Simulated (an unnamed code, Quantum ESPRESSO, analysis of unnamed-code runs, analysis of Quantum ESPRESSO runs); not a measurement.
# Local vibrational mode of the N3VH centre in diamond (PBE) (Quantum ESPRESSO), part 3 of 3

Subject: N3VH centre in diamond. Wanted: its local vibrational mode, in one set-up (PBE, GBRV 1.5 PBE, 64-site cell, PBE lattice, k: the zone centre alone, anharmonic cut along the mode, start relaxed with the unnamed code). The model is a cell of 64 host atoms with 1 site emptied, N put on another atom's site, N put on another atom's site, N put on another atom's site and H put in between. The frequencies come from force constants among the defect atom and its neighbours, with the masses of the isotopes named.

Quantum ESPRESSO 7.5; PBE, GBRV 1.5 PBE, 64-site cell, PBE lattice, k: the zone centre alone, anharmonic cut along the mode, start relaxed with the unnamed code.

So far. Step 2 (Relaxation, charge 0): Neighbours of the added atoms: H64: C48 1.08, N41 1.96, N26 1.96 Å.

## 5. Point 1 along the mode

A light atom samples the curved part of its well, so the energy is mapped along the mode and the one-dimensional Schrödinger equation solved on it.

This step: Quantum ESPRESSO plane-wave DFT, PBE, GBRV 1.5 PBE potentials; single point of a defect supercell.

The input, pw.in:

```
&CONTROL
  calculation = 'scf'
  prefix = 'pwscf'
  outdir = './tmp'
  pseudo_dir = './pseudo'
  tprnfor = .true.
  disk_io = 'low'
/
&SYSTEM
  ibrav = 0
  nat = 64
  ntyp = 3
  ecutwfc = 45
  ecutrho = 360
  nbnd = 132
  occupations = 'smearing'
  smearing = 'fd'
  degauss = 0.00073499
  nosym = .true.
/
&ELECTRONS
  conv_thr = 6d-08
  electron_maxstep = 100
  mixing_beta = 0.5
/
ATOMIC_SPECIES
C     12.0110 c_pbe_v1.2.uspp.F.UPF
N     14.0070 n_pbe_v1.2.uspp.F.UPF
H      1.0080 h_pbe_v1.4.uspp.F.UPF
CELL_PARAMETERS angstrom
   7.1418068620    0.0000000000    0.0000000000
   0.0000000000    7.1418068620    0.0000000000
   0.0000000000    0.0000000000    7.1418068620
ATOMIC_POSITIONS crystal
C     -0.0015785062   -0.0017071358    0.2499114013
C     -0.0015655607    0.2497276791   -0.0018194758
[... 1 atom line left out ...]
N      0.2379537710    0.2378260924    0.2374981706
C      0.1258326729    0.1257038361    0.3690505780
[... 7 atom lines left out ...]
C      0.1258321438    0.3802721462    0.6236187119
C      0.3803987266    0.1257025356    0.6236200206
[... 5 atom lines left out ...]
C      0.1253130159    0.6243290335    0.3799118266
[... 5 atom lines left out ...]
N      0.2379559628    0.5118240798    0.5114965758
[... 3 atom lines left out ...]
C      0.3695409639    0.6243309525    0.6241382626
[... 5 atom lines left out ...]
C      0.6244572917    0.1251839903    0.3799123126
[... 4 atom lines left out ...]
N      0.5119507812    0.2378244037    0.5114976012
[... 3 atom lines left out ...]
C      0.6244565836    0.3694117580    0.6241375517
[... 2 atom lines left out ...]
C      0.5056252778    0.5054925565    0.2438342642
[... 15 atom lines left out ...]
H      0.4442338384    0.4440816830    0.3052636035
K_POINTS gamma
```

Run with:

```
$ OMP_NUM_THREADS=1 pw.x -in pw.in > pw.out
```

Log:

```text
[banner, memory and clock lines left out]
          URL

     gamma-point specific algorithms are used

     G-vector sticks info

     bravais-lattice index     =            0
     lattice parameter (alat)  =      13.4961  a.u.
     unit-cell volume          =    2458.2209 (a.u.)^3
     number of atoms/cell      =           64
     number of atomic types    =            3
     number of electrons       =       256.00
     number of Kohn-Sham states=          132
     kinetic-energy cutoff     =      45.0000  Ry
     charge density cutoff     =     360.0000  Ry
     scf convergence threshold =      6.0E-08
     mixing beta               =       0.5000
     number of iterations used =            8  plain     mixing
     Exchange-correlation=  SLA  PW   PBX  PBC
                           (   1   4   3   4   0   0   0)

     celldm(1)=  13.496059  celldm(2)=   0.000000  celldm(3)=   0.000000
     celldm(4)=   0.000000  celldm(5)=   0.000000  celldm(6)=   0.000000

     crystal axes: (cart. coord. in units of alat)
               a(1) = (   1.000000   0.000000   0.000000 )
               a(2) = (   0.000000   1.000000   0.000000 )
               a(3) = (   0.000000   0.000000   1.000000 )

     reciprocal axes: (cart. coord. in units 2 pi/alat)
               b(1) = (  1.000000  0.000000  0.000000 )
               b(2) = (  0.000000  1.000000  0.000000 )
               b(3) = (  0.000000  0.000000  1.000000 )

     PseudoPot. # 1 for C  read from file:
     c_pbe_v1.2.uspp.F.UPF
     Pseudo is Ultrasoft + core correction, Zval =  4.0
     Generated by new atomic code, or converted to UPF format
     Using radial grid of  721 points,  4 beta functions with:
                l(1) =   0
                l(2) =   0
                l(3) =   1
                l(4) =   1
     Q(r) pseudized with  8 coefficients,  rinner =    1.100   1.100   1.100

     PseudoPot. # 2 for N  read from file:
     n_pbe_v1.2.uspp.F.UPF
     Pseudo is Ultrasoft + core correction, Zval =  5.0
     Generated by new atomic code, or converted to UPF format
     Using radial grid of  729 points,  4 beta functions with:
                l(1) =   0
                l(2) =   0
                l(3) =   1
                l(4) =   1
     Q(r) pseudized with  8 coefficients,  rinner =    0.900   0.900   0.900

     PseudoPot. # 3 for H  read from file:
     h_pbe_v1.4.uspp.F.UPF
     Pseudo is Ultrasoft, Zval =  1.0
     Generated by new atomic code, or converted to UPF format
     Using radial grid of  615 points,  2 beta functions with:
                l(1) =   0
                l(2) =   0
     Q(r) pseudized with  8 coefficients,  rinner =    0.700

     atomic species   valence    mass     pseudopotential
     C                 4.00    12.01100     C ( 1.00)
     N                 5.00    14.00700     N ( 1.00)
     H                 1.00     1.00800     H ( 1.00)

     No symmetry found

   Cartesian axes

     site n.     atom                  positions (alat units)
         1        C      tau(   1) = (  -0.0015785  -0.0017071   0.2499114  )
         2        C      tau(   2) = (  -0.0015656   0.2497277  -0.0018195  )
         3        C      tau(   3) = (   0.2498584  -0.0016928  -0.0018195  )
         4        N      tau(   4) = (   0.2379538   0.2378261   0.2374982  )
         5        C      tau(   5) = (   0.1258327   0.1257038   0.3690506  )
         6        C      tau(   6) = (   0.1253122   0.3694107   0.1249930  )
         7        C      tau(   7) = (   0.3695403   0.1251855   0.1249939  )
         8        C      tau(   8) = (   0.0003737   0.0002451   0.7490771  )
         9        C      tau(   9) = (   0.0028503   0.2522919   0.4970307  )
        10        C      tau(  10) = (   0.2524199   0.0027210   0.4970303  )
        11        C      tau(  11) = (   0.2524182   0.2522910   0.7466014  )
[...]
26        N      tau(  26) = (   0.2379560   0.5118241   0.5114966  )
[...]
41        N      tau(  41) = (   0.5119508   0.2378244   0.5114976  )
[...]
59        C      tau(  59) = (   0.7491930   0.7490648   0.7495979  )
        60        C      tau(  60) = (   0.6242212   0.6240917   0.8733411  )
        61        C      tau(  61) = (   0.6242331   0.8734003   0.6251016  )
        62        C      tau(  62) = (   0.8735275   0.6241039   0.6251019  )
        63        C      tau(  63) = (   0.8746602   0.8745309   0.8747907  )
        64        H      tau(  64) = (   0.4442338   0.4440817   0.3052636  )

     number of k points=     1  Fermi-Dirac smearing, width (Ry)=  0.0007
                       cart. coord. in units 2pi/alat
        k(    1) = (   0.0000000   0.0000000   0.0000000), wk =   2.0000000

     Dense  grid:   141621 G-vectors     FFT dimensions: (  81,  81,  81)

     Smooth grid:    50189 G-vectors     FFT dimensions: (  60,  60,  60)

     Initial potential from superposition of free atoms

     starting charge     255.9975, renormalised to     256.0000
     Starting wfcs are  253 randomized atomic wfcs

     Self-consistent Calculation

     iteration #  1     ecut=    45.00 Ry     beta= 0.50
     Davidson diagonalization with overlap
     ethr =  1.00E-02,  avg # of iterations =  2.0

     total energy              =    -749.47555877 Ry
     estimated scf accuracy    <       4.10178685 Ry

     iteration #  2     ecut=    45.00 Ry     beta= 0.50
     Davidson diagonalization with overlap
     ethr =  1.60E-03,  avg # of iterations =  2.0

     total energy              =    -749.46876234 Ry
     estimated scf accuracy    <       0.59183234 Ry

     iteration #  3     ecut=    45.00 Ry     beta= 0.50
     Davidson diagonalization with overlap
     ethr =  2.31E-04,  avg # of iterations =  2.0

     total energy              =    -749.51477214 Ry
     estimated scf accuracy    <       0.02384875 Ry

     iteration #  4     ecut=    45.00 Ry     beta= 0.50
     Davidson diagonalization with overlap
     c_bands:  1 eigenvalues not converged
     ethr =  9.32E-06,  avg # of iterations = 20.0

     total energy              =    -749.52005151 Ry
     estimated scf accuracy    <       0.00327857 Ry

     iteration #  5     ecut=    45.00 Ry     beta= 0.50
     Davidson diagonalization with overlap
     ethr =  1.28E-06,  avg # of iterations =  9.0

     total energy              =    -749.52070795 Ry
     estimated scf accuracy    <       0.00041418 Ry

     iteration #  6     ecut=    45.00 Ry     beta= 0.50
     Davidson diagonalization with overlap
     ethr =  1.62E-07,  avg # of iterations =  2.0

     total energy              =    -749.52078029 Ry
     estimated scf accuracy    <       0.00005543 Ry

     iteration #  7     ecut=    45.00 Ry     beta= 0.50
     Davidson diagonalization with overlap
     ethr =  2.17E-08,  avg # of iterations =  3.0

     total energy              =    -749.52078899 Ry
     estimated scf accuracy    <       0.00000652 Ry

     iteration #  8     ecut=    45.00 Ry     beta= 0.50
     Davidson diagonalization with overlap
     ethr =  2.55E-09,  avg # of iterations =  2.0

     total energy              =    -749.52079058 Ry
     estimated scf accuracy    <       0.00000035 Ry

     iteration #  9     ecut=    45.00 Ry     beta= 0.50
     Davidson diagonalization with overlap
     ethr =  1.35E-10,  avg # of iterations =  5.0

     total energy              =    -749.52079070 Ry
     estimated scf accuracy    <       0.00000012 Ry

     iteration # 10     ecut=    45.00 Ry     beta= 0.50
     Davidson diagonalization with overlap
     ethr =  4.51E-11,  avg # of iterations =  2.0

     End of self-consistent calculation

          k = 0.0000 0.0000 0.0000 (  6267 PWs)   bands (ev):

    -8.6527  -7.0267  -7.0267  -6.5564  -6.1787  -6.1787  -5.9923  -4.9888
    -4.9888  -4.4346  -4.0356  -4.0356  -4.0046  -3.9805  -3.9805  -3.9063
    -3.8437  -3.8437  -3.6072  -2.9007  -2.8769  -2.8769  -2.6451  -0.4047
    -0.3749  -0.3749  -0.3041  -0.3041  -0.2857   0.0988   0.1229   0.1229
     0.4829   0.6413   0.6413   0.7618   0.7801   0.8889   0.8889   1.0021
     1.0021   1.1114   1.1114   1.1334   2.4211   3.8061   3.8935   3.8935
     3.9634   4.0810   4.0811   4.0869   4.1916   4.1916   4.3694   4.3694
     4.5420   4.5421   4.5636   4.6245   4.6245   4.6748   4.7444   4.7499
     4.7499   4.8680   5.0123   5.0123   5.0522   5.1404   5.1567   5.1567
     5.3070   5.3071   5.4134   5.4371   5.4371   5.6127   5.9959   5.9959
     6.4494   6.5620   6.5979   6.5979   6.8945   6.8945   6.9119   8.0341
     8.2922   8.2922   8.3842   8.3843   8.5449   8.5799   8.5799   8.6780
     8.8106   8.8106   8.8713   8.8787   8.9023   8.9023   9.2766   9.2766
     9.5216   9.5691   9.5691   9.6268   9.9446   9.9688   9.9688   9.9928
     9.9958   9.9958  10.1175  10.1175  10.1269  10.1449  10.1449  10.1999
    10.2120  10.2120  11.2805  11.9924  11.9924  12.8944  13.4849  13.4849
    17.1929  17.3185  17.3187  17.5443

     the Fermi energy is    14.3447 ev

!    total energy              =    -749.52079073 Ry
     estimated scf accuracy    <       0.00000001 Ry
     smearing contrib. (-TS)   =       0.00000000 Ry
     internal energy E=F+TS    =    -749.52079073 Ry

     The total energy is F=E-TS. E is the sum of the following terms:
     one-electron contribution =     233.20752154 Ry
     hartree contribution      =      72.30948262 Ry
     xc contribution           =    -238.35085075 Ry
     ewald contribution        =    -816.68694414 Ry

     convergence has been achieved in  10 iterations

     Forces acting on atoms (cartesian axes, Ry/au):

     atom    1 type  1   force =    -0.00032999   -0.00033052   -0.00074118
     atom    2 type  1   force =    -0.00017804    0.00020753   -0.00044529
     atom    3 type  1   force =     0.00019661   -0.00018190   -0.00044335
     atom    4 type  2   force =     0.00550896    0.00550640   -0.00045291
     atom    5 type  1   force =     0.00223392    0.00223943    0.00010085
     atom    6 type  1   force =     0.00087073   -0.00128771    0.00135226
     atom    7 type  1   force =    -0.00129013    0.00086464    0.00134633
     atom    8 type  1   force =     0.00019391    0.00019633   -0.00019470
     atom    9 type  1   force =    -0.00052462    0.00021476   -0.00021716
     atom   10 type  1   force =     0.00021190   -0.00052270   -0.00021385
[...]
atom   60 type  1   force =    -0.00003815   -0.00003631   -0.00035378
     atom   61 type  1   force =     0.00033343    0.00016268   -0.00024098
     atom   62 type  1   force =     0.00016763    0.00033258   -0.00024292
     atom   63 type  1   force =     0.00010422    0.00010974   -0.00009973
     atom   64 type  3   force =    -0.73209020   -0.73226539    0.73242770

     Total force =     1.788656     Total SCF correction =     0.000150
```

## 6. Anharmonic fundamental

Analysis of the runs above: one-dimensional Schroedinger equation on a polynomial through Quantum ESPRESSO plane-wave DFT, PBE, GBRV 1.5 PBE potentials energies along the local mode.

Energy against normal coordinate:

```tsv
normal coordinate (amu½ Å)	energy (eV)
-0.306	3.72
-0.224	1.64
-0.153	0.642
-0.076	0.135
0.000	0
0.076	0.0957
0.153	0.328
0.224	0.614
0.306	0.977
0.387	1.35
```

## 7. Summary of results

| Item | Value |
| --- | --- |
| distance from the defect atom to its nearest neighbour | 1.076 Å |
| C-H stretch, 1H | 3105 cm⁻¹ |
| C-H bend, 1H | 1329 cm⁻¹ |

In words: C-H stretch, 1H: computed 3105 cm⁻¹, measured 3107 cm⁻¹; 2 cm⁻¹ (0 %) below the measurement. C-H bend, 1H: computed 1329 cm⁻¹, measured 1405 cm⁻¹; 76 cm⁻¹ (5 %) below the measurement. The anharmonic cut moves the C-H stretch, 1H from 3250 to 3105 cm⁻¹; a straight cut leaves out the coupling to the other modes. Only the named neighbours move, so modes near the host's band are approximate. Limits: the zone centre alone is a coarse sampling for this cell; the periodic copies of the defect are only 7.1 Å apart.

[Logs are printed without paths, hosts, clocks, repeated set-up lines and the standing remarks that a program may print on its own settings, such as how far it seeks lower states.]

[Hosts, paths, dates, database ids (printed as entryN), source tags and the programs' standing remarks are cut or masked in the printed files.]

[For some hosts the program warned that the k-mesh of the response run may be too coarse for force constants and the static dielectric constant; such warnings are not shown here.]
